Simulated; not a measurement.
## Charge state +1 of Sr_i (8-fold void) in SrCl2 (Fm-3m)

How does the lattice of SrCl2 (Fm-3m) respond to Sr_i (8-fold void) at charge +1, and which states lie at the filling edge? The model is a cell of 54 host atoms with 1 Sr put in.

Program: an electronic-structure code. Level of theory: plane-wave PAW DFT, PBEsol and r2SCAN; relaxation and single points of a defect supercell at fixed charge in a uniform background. Results are calculated unless marked as measured.

## Step 1: Set-up

The cell holds 55 atoms: 19 Sr and 36 Cl. Cell: a = 9.769 Å, b = 14.653 Å, c = 14.653 Å, α = 60.0°, β = 60.0°, γ = 60.0°. It derives from SrCl2 (space group Fm-3m). Nearest the centre at fractional (0.250, 0.833, 0.167): Sr55 at 0.00 Å, Cl11 at 2.99 Å, Cl24 at 2.99 Å, Cl20 at 2.99 Å, Cl48 at 2.99 Å, Cl21 at 2.99 Å, Cl47 at 2.99 Å, Cl3 at 2.99 Å. The cell carries charge +1.

Known beforehand: the electronic dielectric constant, 3.02, and the static one, 7.80, from a response run on this crystal (DFPT, PBEsol) at that run's own cell.

The cell's shortest repeat is 9.8 Å.

The total moment is held at 1 μB.

## Step 2: Geometry, PBEsol

Random displacements of about 0.05 Å break the site symmetry at the start, so that the relaxation can reach a distorted minimum if there is one. Forces are taken at one point at (¼, ¼, ¼). The cell holds 1 electron fewer than the neutral one, with a uniform background that keeps it neutral on the whole. The electron count is odd, so at least one spin is unpaired; this run locks the moment at 1 μB.

File qp1_M1.relax/input.yaml:

```yaml
crystal:
  lattice:
    - [0.0, 6.90765922, 6.90765922]
    - [10.36148883, 0.0, 10.36148883]
    - [10.36148883, 10.36148883, 0.0]
  atoms:
    - { symbol: Sr, position: [0.0, 0.0, 0.0] }
    - { symbol: Cl, position: [0.375, 0.25, 0.25] }
    - { symbol: Cl, position: [0.125, 0.08333333, 0.08333333] }
    - { symbol: Sr, position: [0.0, 0.0, 0.33333333] }
    - { symbol: Cl, position: [0.375, 0.25, 0.58333333] }
    - { symbol: Cl, position: [0.125, 0.08333333, 0.41666667] }
    - { symbol: Sr, position: [0.0, 0.0, 0.66666667] }
    - { symbol: Cl, position: [0.375, 0.25, 0.91666667] }
    - { symbol: Cl, position: [0.125, 0.08333333, 0.75] }
    - { symbol: Sr, position: [0.0, 0.33333333, 0.0] }
    - { symbol: Cl, position: [0.375, 0.58333333, 0.25] }
    - { symbol: Cl, position: [0.125, 0.41666667, 0.08333333] }
    - { symbol: Sr, position: [0.0, 0.33333333, 0.33333333] }
    - { symbol: Cl, position: [0.375, 0.58333333, 0.58333333] }
    - { symbol: Cl, position: [0.125, 0.41666667, 0.41666667] }
    - { symbol: Sr, position: [0.0, 0.33333333, 0.66666667] }
    - { symbol: Cl, position: [0.375, 0.58333333, 0.91666667] }
    - { symbol: Cl, position: [0.125, 0.41666667, 0.75] }
    - { symbol: Sr, position: [0.0, 0.66666667, 0.0] }
    - { symbol: Cl, position: [0.375, 0.91666667, 0.25] }
    - { symbol: Cl, position: [0.125, 0.75, 0.08333333] }
    - { symbol: Sr, position: [0.0, 0.66666667, 0.33333333] }
    - { symbol: Cl, position: [0.375, 0.91666667, 0.58333333] }
    - { symbol: Cl, position: [0.125, 0.75, 0.41666667] }
    - { symbol: Sr, position: [0.0, 0.66666667, 0.66666667] }
    - { symbol: Cl, position: [0.375, 0.91666667, 0.91666667] }
    - { symbol: Cl, position: [0.125, 0.75, 0.75] }
    - { symbol: Sr, position: [0.5, 0.0, 0.0] }
    - { symbol: Cl, position: [0.875, 0.25, 0.25] }
    - { symbol: Cl, position: [0.625, 0.08333333, 0.08333333] }
    - { symbol: Sr, position: [0.5, 0.0, 0.33333333] }
    - { symbol: Cl, position: [0.875, 0.25, 0.58333333] }
    - { symbol: Cl, position: [0.625, 0.08333333, 0.41666667] }
    - { symbol: Sr, position: [0.5, 0.0, 0.66666667] }
    - { symbol: Cl, position: [0.875, 0.25, 0.91666667] }
    - { symbol: Cl, position: [0.625, 0.08333333, 0.75] }
    - { symbol: Sr, position: [0.5, 0.33333333, 0.0] }
    - { symbol: Cl, position: [0.875, 0.58333333, 0.25] }
    - { symbol: Cl, position: [0.625, 0.41666667, 0.08333333] }
    - { symbol: Sr, position: [0.5, 0.33333333, 0.33333333] }
    - { symbol: Cl, position: [0.875, 0.58333333, 0.58333333] }
    - { symbol: Cl, position: [0.625, 0.41666667, 0.41666667] }
    - { symbol: Sr, position: [0.5, 0.33333333, 0.66666667] }
    - { symbol: Cl, position: [0.875, 0.58333333, 0.91666667] }
    - { symbol: Cl, position: [0.625, 0.41666667, 0.75] }
    - { symbol: Sr, position: [0.5, 0.66666667, 0.0] }
    - { symbol: Cl, position: [0.875, 0.91666667, 0.25] }
    - { symbol: Cl, position: [0.625, 0.75, 0.08333333] }
    - { symbol: Sr, position: [0.5, 0.66666667, 0.33333333] }
    - { symbol: Cl, position: [0.875, 0.91666667, 0.58333333] }
    - { symbol: Cl, position: [0.625, 0.75, 0.41666667] }
    - { symbol: Sr, position: [0.5, 0.66666667, 0.66666667] }
    - { symbol: Cl, position: [0.875, 0.91666667, 0.91666667] }
    - { symbol: Cl, position: [0.625, 0.75, 0.75] }
    - { symbol: Sr, position: [0.25, 0.833333, 0.166667] }
  host:
    repeats: [2, 3, 3]
    atoms:
      - { symbol: Sr, position: [0.0, 0.0, 0.0] }
      - { symbol: Cl, position: [0.75, 0.75, 0.75] }
      - { symbol: Cl, position: [0.25, 0.25, 0.25] }
total_charge: 1
basis:
  ecutwfc: 420
  xc_grid: 2
hamiltonian:
  xc: pbesol
kpoints:
  mp_grid: { grid: [1, 1, 1], shift: [0.25, 0.25, 0.25] }
magnetization:
  spin_polarized: true
  initial_magnetization: 1
  spin_locking: { lock_magnetization: hard }
scf:
  occupations: { method: fixed }
  max_iter: 60
output:
  forces: true
  charged_corrections:
    epsilon: 3.02
    static_epsilon: 7.8
    defect_position: [0.25, 0.833333, 0.166667]
relax:
  f_tol: 0.02
  max_steps: 80
  random_displacement: { amplitude: 0.05, seed: 1978 }
checkpoint:
  write: "../qp1_M1.relax.run"
  compress: false
  write_wavefunctions: true
  write_every: 100000
```

The run is started by

```sh
> dft run input.yaml --threads 4 --pin off --max-ram 14131MiB --backend cpu --events-out ev --progress --plain --runs-dir out
```

Numbers of over 12 decimals in the logs are rounded to 6 here.

What it wrote:

```text
[... repeated set-up lines and file paths are left out, and long positions are rounded to six places ...]
Engine: dft, aarch64-unknown-linux-gnu
Pseudopotentials: kind: paw
Pseudopotential: Sr, paw, valence charge 10, recommended cutoff 420 eV (normal), Sr.paw
Pseudopotential: Cl, paw, valence charge 7, recommended cutoff 420 eV (normal), Cl.paw
Functional definition: PBEsol
  exchange = pbesol_x
  correlation = pbesol_c
Crystal: 55 atoms, lattice volume = 1483.219 Å³
Basis set: ecut = 420 eV, 29085 PW (Γ), exchange–correlation on 144×200×200 points (8 copies of the dense FFT grid, shifted against one another)
Bands: 276, of which v1, the nominal top of the filled ones, is band 221 counted from 1 (220 counted from 0)
Symmetry: 1 space group operations
k-points: 1
Non-local potential: Sr, projectors of the file, l = 0: 3, l = 1: 2, l = 2: 2
Non-local potential: Cl, projectors of the file, l = 0: 2, l = 1: 2, l = 2: 2
PAW form: soft (Blöchl's): semilocal exchange-correlation on the pseudo side does not see the compensation charge
PAW frozen core: Sr, regenerated for the run's functional, and the local potential with it (the file was generated under x = pbe(κ = 0.804, μ = 0.219515), c = pbe(β = 0.066725))
PAW frozen core: Cl, regenerated for the run's functional, and the local potential with it (the file was generated under x = pbe(κ = 0.804, μ = 0.219515), c = pbe(β = 0.066725))
PAW one-centre angular grid: Sr, 110 points (default); XC on 64 Gauss nodes
PAW one-centre angular grid: Cl, 110 points (default); XC on 64 Gauss nodes
Initial density: superposition of atomic densities (chi_scale 0.1, normalization cell, long waves kept (reshape's long-wave potential 0.39 eV rms))
Starting moments: Σ|m| = 1 μB on 55 of 55 sites
Initial wavefunctions: pseudopotential atomic-orbital guess
Functional: x = pbesol(κ = 0.804, μ = 0.123457), c = pbesol(β = 0.046)
SCF iter   1: F=—  HF=-104711.718242 eV  |F-HF|=—  |Δ(HF+E_count)|=         —  Δρ=2.50e-2 (↑2.50e-2 ↓2.41e-2)  dr2=8.99e1  dr2_m=7.84e-2  M=1.000 μB ∫|m|=1.024 μB  β_m=0.30  ethr=3.10e-3  ⟨swp⟩=7.0  Hψ=2106  notcnv=0  defer=106
preconditioner: auto → Resta (q_TF=auto, 2.229 Å⁻¹)  ε∞=3.9  [insulator: Δε(μ)=0.068 eV  Ē_g=9.585 eV  n_scr=280 (ndim 8)  ℏωp=16.4 eV  f_vac=0.011  ε∞_Penn≈3.9]
spin=Collinear: Resta preconditioning applied to the charge; magnetization (m = ρ↑ − ρ↓) channel mixes plain (no charge-response kernel on spin).
SCF iter   2: F=—  HF=-104693.450841 eV  |F-HF|=—  |Δ(HF+E_count)|=    1.83e1  Δρ=1.48e-2 (↑1.48e-2 ↓1.42e-2)  dr2=3.10e1  dr2_m=3.83e-2  M=1.000 μB ∫|m|=1.038 μB  β_m=0.50  ethr=3.10e-3  ⟨swp⟩=5.0  Hψ=1026  notcnv=0  defer=106
SCF iter   3: F=—  HF=-104682.589925 eV  |F-HF|=—  |Δ(HF+E_count)|=    1.09e1  Δρ=4.27e-3 (↑4.27e-3 ↓4.27e-3)  dr2=2.61e0  dr2_m=2.43e-3  M=1.000 μB ∫|m|=1.251 μB  β_m=0.68  ethr=3.10e-3  ⟨swp⟩=4.5  Hψ=1462  notcnv=0  defer=107
SCF iter   4: F=—  HF=-104681.907303 eV  |F-HF|=—  |Δ(HF+E_count)|=   6.83e-1  Δρ=1.77e-3 (↑1.77e-3 ↓1.64e-3)  dr2=2.50e-1  dr2_m=9.22e-4  M=1.000 μB ∫|m|=1.138 μB  β_m=0.80  ethr=5.92e-4  ⟨swp⟩=4.5  Hψ=1012  notcnv=0  defer=107
SCF iter   5: F=—  HF=-104681.974664 eV  |F-HF|=—  |Δ(HF+E_count)|=   6.74e-2  Δρ=4.61e-4 (↑4.61e-4 ↓4.52e-4)  dr2=2.99e-2  dr2_m=1.89e-5  M=1.000 μB ∫|m|=1.119 μB  β_m=0.90  ethr=5.68e-5  ⟨swp⟩=3.5  Hψ=676  notcnv=0  defer=107
SCF iter   6: F=—  HF=-104682.006415 eV  |F-HF|=—  |Δ(HF+E_count)|=   3.18e-2  Δρ=1.89e-4 (↑1.86e-4 ↓1.89e-4)  dr2=4.19e-3  dr2_m=1.22e-5  M=1.000 μB ∫|m|=1.114 μB  β_m=0.95  ethr=6.77e-6  ⟨swp⟩=4.0  Hψ=682  notcnv=0  defer=107
SCF iter   7: F=—  HF=-104682.016131 eV  |F-HF|=—  |Δ(HF+E_count)|=   9.72e-3  Δρ=4.75e-5 (↑4.75e-5 ↓4.45e-5)  dr2=2.00e-4  dr2_m=2.00e-6  M=1.000 μB ∫|m|=1.113 μB  β_m=0.98  ethr=9.50e-7  ⟨swp⟩=3.0  Hψ=859  notcnv=0  defer=107
SCF iter   8: F=—  HF=-104682.017008 eV  |F-HF|=—  |Δ(HF+E_count)|=   8.76e-4  Δρ=1.32e-5 (↑1.32e-5 ↓1.17e-5)  dr2=1.05e-5  dr2_m=2.47e-7  M=1.000 μB ∫|m|=1.113 μB  β_m=0.99  ethr=4.53e-8  ⟨swp⟩=3.0  Hψ=894  notcnv=0  defer=107
SCF iter   9: F=—  HF=-104682.017063 eV  |F-HF|=—  |Δ(HF+E_count)|=   5.50e-5  Δρ=6.30e-6 (↑6.30e-6 ↓3.30e-6)  dr2=2.43e-6  dr2_m=1.08e-7  M=1.000 μB ∫|m|=1.113 μB  β_m=0.99  ethr=2.27e-9  ⟨swp⟩=4.5  Hψ=1642  notcnv=0
SCF iter  10: F=-104682.017065 eV  HF=-104682.017065 eV  |F-HF|=1.60e-7  |Δ(HF+E_count)|=   2.18e-6  Δρ=1.37e-6 (↑1.32e-6 ↓1.37e-6)  dr2=1.49e-7  dr2_m=1.18e-9  M=1.000 μB ∫|m|=1.113 μB  ethr=5.51e-10  ⟨swp⟩=5.0  Hψ=1427  notcnv=0
SCF 1 converged in 10 iterations: F = -104682.017065 eV  dr2 = 1.49e-7
  greatest PAW one-centre occupation: 0.986 electrons in one spin orbital (limit 2), on the Sr atom at site 27 (counted from 0), in its partial waves of l = 0
relax step   1: F+E_penalty+E_count = -104682.01706512 eV  Δ(F+E_penalty+E_count) = +0.000e0 eV  max|allowed force component| = 1.279e0 eV/Å  Δτ_max = 0.0000 Å  (10 SCF iters, dr2 threshold 1.00e-5 eV, accepted)
[... the SCF cycles and remarks between the steps are left out from here to the last step ...]
relax step   2: F+E_penalty+E_count = -104682.99185108 eV  Δ(F+E_penalty+E_count) = -9.748e-1 eV  max|allowed force component| = 1.615e-1 eV/Å  Δτ_max = 0.1950 Å  (7 SCF iters, dr2 threshold 1.00e-4 eV, accepted)
relax step   3: F+E_penalty+E_count = -104683.00682525 eV  Δ(F+E_penalty+E_count) = -1.497e-2 eV  max|allowed force component| = 2.606e-1 eV/Å  Δτ_max = 0.1113 Å  (8 SCF iters, dr2 threshold 1.63e-6 eV, accepted)
relax step   4: F+E_penalty+E_count = -104683.06359909 eV  Δ(F+E_penalty+E_count) = -5.677e-2 eV  max|allowed force component| = 1.002e-1 eV/Å  Δτ_max = 0.1139 Å  (10 SCF iters, dr2 threshold 4.25e-6 eV, accepted)
relax step   5: F+E_penalty+E_count = -104683.06900124 eV  Δ(F+E_penalty+E_count) = -5.402e-3 eV  max|allowed force component| = 1.568e-2 eV/Å  Δτ_max = 0.0229 Å  (5 SCF iters, dr2 threshold 1.49e-6 eV, accepted)
iter 1 solved again at ethr=1.38e-10 eV; its pass at ethr=3.10e-3 eV (dr2=6.07e-7 eV) is discarded
SCF iter   1: F=—  HF=-104683.069001 eV  |F-HF|=—  |Δ(HF+E_count)|=         —  Δρ=2.79e-6 (↑2.79e-6 ↓2.51e-6)  dr2=6.07e-7  dr2_m=3.77e-9  M=1.000 μB ∫|m|=1.109 μB  β_m=0.30  ethr=1.38e-10  ⟨swp⟩=1.0  Hψ=1346  notcnv=0  defer=103
SCF iter   2: F=—  HF=-104683.069001 eV  |F-HF|=—  |Δ(HF+E_count)|=   8.60e-8  Δρ=2.01e-6 (↑2.01e-6 ↓1.85e-6)  dr2=3.44e-7  dr2_m=1.63e-9  M=1.000 μB ∫|m|=1.109 μB  β_m=0.65  ethr=1.38e-10  ⟨swp⟩=1.5  Hψ=459  notcnv=0  defer=103
SCF iter   3: F=-104683.069001 eV  HF=-104683.069001 eV  |F-HF|=2.66e-8  |Δ(HF+E_count)|=   2.48e-7  Δρ=4.65e-7 (↑4.65e-7 ↓4.21e-7)  dr2=1.69e-8  dr2_m=3.10e-10  M=1.000 μB ∫|m|=1.109 μB  ethr=2.27e-11  ⟨swp⟩=2.5  Hψ=1847  notcnv=0
SCF 6 converged in 3 iterations: F = -104683.069001 eV  dr2 = 1.69e-8
relax step   6: F+E_penalty+E_count = -104683.06900140 eV  Δ(F+E_penalty+E_count) = -1.538e-7 eV  max|allowed force component| = 1.556e-2 eV/Å  Δτ_max = 0.0000 Å  (3 SCF iters, accepted)
NSCF: frozen V_eff on 1 k-points
the band table was solved once a step of the walk had ended and its energy, with any forces and stress, was formed, with the checks that follow a solve (2909 applications of the Hamiltonian). They found nothing against the state; [...]
SCF converged after 3 iterations
Magnetization: 1.0000 μB (221.0000 up, 220.0000 down)
Absolute magnetization: 1.1066 μB (∫|ρ↑−ρ↓|, with the PAW one-centre terms)
Spin contamination: 0.0017 ħ² per cell (⟨S²⟩ above its minimum at these occupations)
Per-site moments (μB) at R_I (Å): [(0.042137, 1.202891), (0.000165553, 1.227731), (0.00389962, 1.208373), [... 52 left out ...]
Free energy (F): -104683.069001 eV
Harris-Foulkes:  -104683.069001 eV  (|F-HF|=2.66e-8)
Internal energy: -104683.069001 eV  (E = F + TS)
E sigma→0 (E₀):  -104683.069001 eV
Fermi energy:    8.292011 (↑ 8.292011, ↓ 3.452621) eV
--- Per-component energies (eV) ---
  E_band       = -2558.415857
  E_kinetic    = 10469.587487
  E_local      = -21565.699118  (includes V_loc(G=0)·N_el)
  E_nonlocal   = 4901.028944
  E_hartree    = 5896.431442
  E_xc         = -7092.706594
  E_vxc        = -7460.109153  (∫ρ·V_xc dr)
  E_paw        = -73351.880712  (= ΣΔE_a)
  E_vpaw       = -696.090620  (= ΣTr[D̂ρ^β])
  E_aug_tail   = 0.003357  (compensation charges beyond the density's cutoff)
  E_ewald      = -23945.209965
  E_core_change = 5.376157  (= ΣΔE_core)
  E_smearing   = -0.000000  (= −TS)
  E_closure    = 0.000000  (closes the sum)
  E_deformation_potential = 12.236719  (in the stress; not in F)
  Σ components = -104683.069001   (vs F -104683.069001, Δ=0.00e0)
--- Forces (eV/Å), atoms counted from 1 ---
  atom   1  Sr    -0.00256917    -0.00192165     0.00259475
  atom   2  Cl    -0.00036032     0.00115573     0.00324834
  atom   3  Cl    -0.00097336     0.00042132    -0.00205517
  [... 7 atoms left out ...]
  atom  11  Cl     0.00112414     0.00104929    -0.00097626
  [... 8 atoms left out ...]
  atom  20  Cl    -0.00033171     0.00085935    -0.00293800
  atom  21  Cl     0.00124652    -0.00179212     0.00150727
  [... 2 atoms left out ...]
  atom  24  Cl    -0.00208149     0.00208755    -0.00053966
  [... 1 atom left out ...]
  atom  26  Cl     0.00346392    -0.00177397    -0.00103443
  [... 20 atoms left out ...]
  atom  47  Cl     0.00084352    -0.00078781    -0.00054189
  atom  48  Cl    -0.00005314    -0.00059515     0.00151261
  atom  49  Sr     0.00446677    -0.00238021    -0.00246415
  [... 5 atoms left out ...]
  atom  55  Sr     0.00055052     0.00108915     0.00040767
  max |Σ_I F_I| component: 4.37e-6 eV/Å
--- Charged-cell corrections in eV (Makov–Payne, q = +1.000 e, ε = 7.800) ---
  F (periodic)     = -104683.069001  (uncorrected; the corrections below are reported, never added to it)
  E_corr1          = +0.226979  (monopole, q²α_M/2εL)
  F Makov-Payne    = -104682.842022  (F + E_corr1; no measured alignment; for a localised charge, not one spread in a band: unchecked)
  no potential alignment in this run, which stands beside a crystal: run the host's input off dft write-host-input, and read the two finished runs by dft place-levels (neither reads a slab, a wire or a sheet, whose cell leaves a vacuum)
--- Band table (eV) ---
  k-point 0 ↑: bands = ["-29.1566", "-29.1563", "-29.1125", "-29.1124", [... 268 left out ...] "10.9231", "10.9658", "11.0074", "11.0348"]
  k-point 0 ↓: bands = ["-29.1543", "-29.1541", "-29.1101", "-29.1099", [... 268 left out ...] "10.9467", "10.9842", "11.0301", "11.0511"]
--- Relaxed structure (6 steps of the walk, 6 accepted, 0 SCFs on fresh bases) ---
  F+E_penalty+E_count = -104683.06900140 eV   max|allowed force component| = 1.556e-2 eV/Å
  atoms:
    - { symbol: Sr, position: [-0.010450, 0.008667, -0.007541] }
    - { symbol: Cl, position: [0.374280, 0.249878, 0.250570] }
    - { symbol: Cl, position: [0.129725, 0.077964, 0.085321] }
    [... 7 atoms left out ...]
    - { symbol: Cl, position: [0.369053, 0.588309, 0.249533] }
    [... 8 atoms left out ...]
    - { symbol: Cl, position: [0.372495, 0.915683, 0.247588] }
    - { symbol: Cl, position: [0.126394, 0.750578, 0.087252] }
    [... 2 atoms left out ...]
    - { symbol: Cl, position: [0.124907, 0.751388, 0.412374] }
    [... 1 atom left out ...]
    - { symbol: Cl, position: [0.373980, 0.914840, 0.922516] }
    [... 20 atoms left out ...]
    - { symbol: Cl, position: [0.881919, 0.913913, 0.250014] }
    - { symbol: Cl, position: [0.616861, 0.752233, 0.084962] }
    - { symbol: Sr, position: [0.509329, 0.657495, 0.342496] }
    [... 5 atoms left out ...]
    - { symbol: Sr, position: [0.249404, 0.833131, 0.167445] }
```

It took 3.2 min on 4 threads of Arm Neoverse V2, shared host; peak memory 4.2 GiB.

Step by step:

```csv
step,energy less that of the first step (eV),largest force component (eV/Å)
1,0.0000,1.2787
2,-0.9748,0.1615
3,-0.9898,0.2606
4,-1.0465,0.1002
5,-1.0519,0.0157
6,-1.0519,0.0156
```

The atoms that moved most (Å, from the sites as typed, ahead of the random displacement, the mean shift of all atoms taken out):

```csv
atom,dx,dy,dz,length
Sr28,-0.003,-0.009,0.233,0.233
Sr22,0.004,0.009,-0.231,0.231
Sr4,0.194,-0.001,-0.002,0.194
Sr46,-0.193,0.002,0.001,0.193
Sr49,-0.006,0.156,-0.024,0.158
Sr1,0.006,-0.154,0.024,0.156
Cl11,0.041,-0.050,0.017,0.066
Cl3,-0.041,0.049,-0.016,0.066
```

The largest force component ends at 0.0156 eV/Å, within the tolerance of 0.02 eV/Å. The energy fell by 1.05 eV, counted from the randomly displaced start.

Neighbours of Sr55 at the end:

```csv
atom,distance (Å)
Cl21,2.928
Cl20,2.928
Cl11,2.929
Cl3,2.929
Cl24,2.930
Cl26,2.931
Cl48,2.931
Cl47,2.931
```

[end of part 1 of 2]

[Logs are printed without paths, hosts, clocks, repeated set-up lines and the standing remarks that a program may print on its own settings, such as how far it seeks lower states.]

[Hosts, paths, dates, database ids (printed as entryN), source tags and the programs' standing remarks are cut or masked in the printed files.]

[A defect's name tells the site on which it was built; relaxed atoms can leave that site.]

[For some hosts the program warned that the k-mesh of the response run may be too coarse for force constants and the static dielectric constant; such warnings are not shown here.]
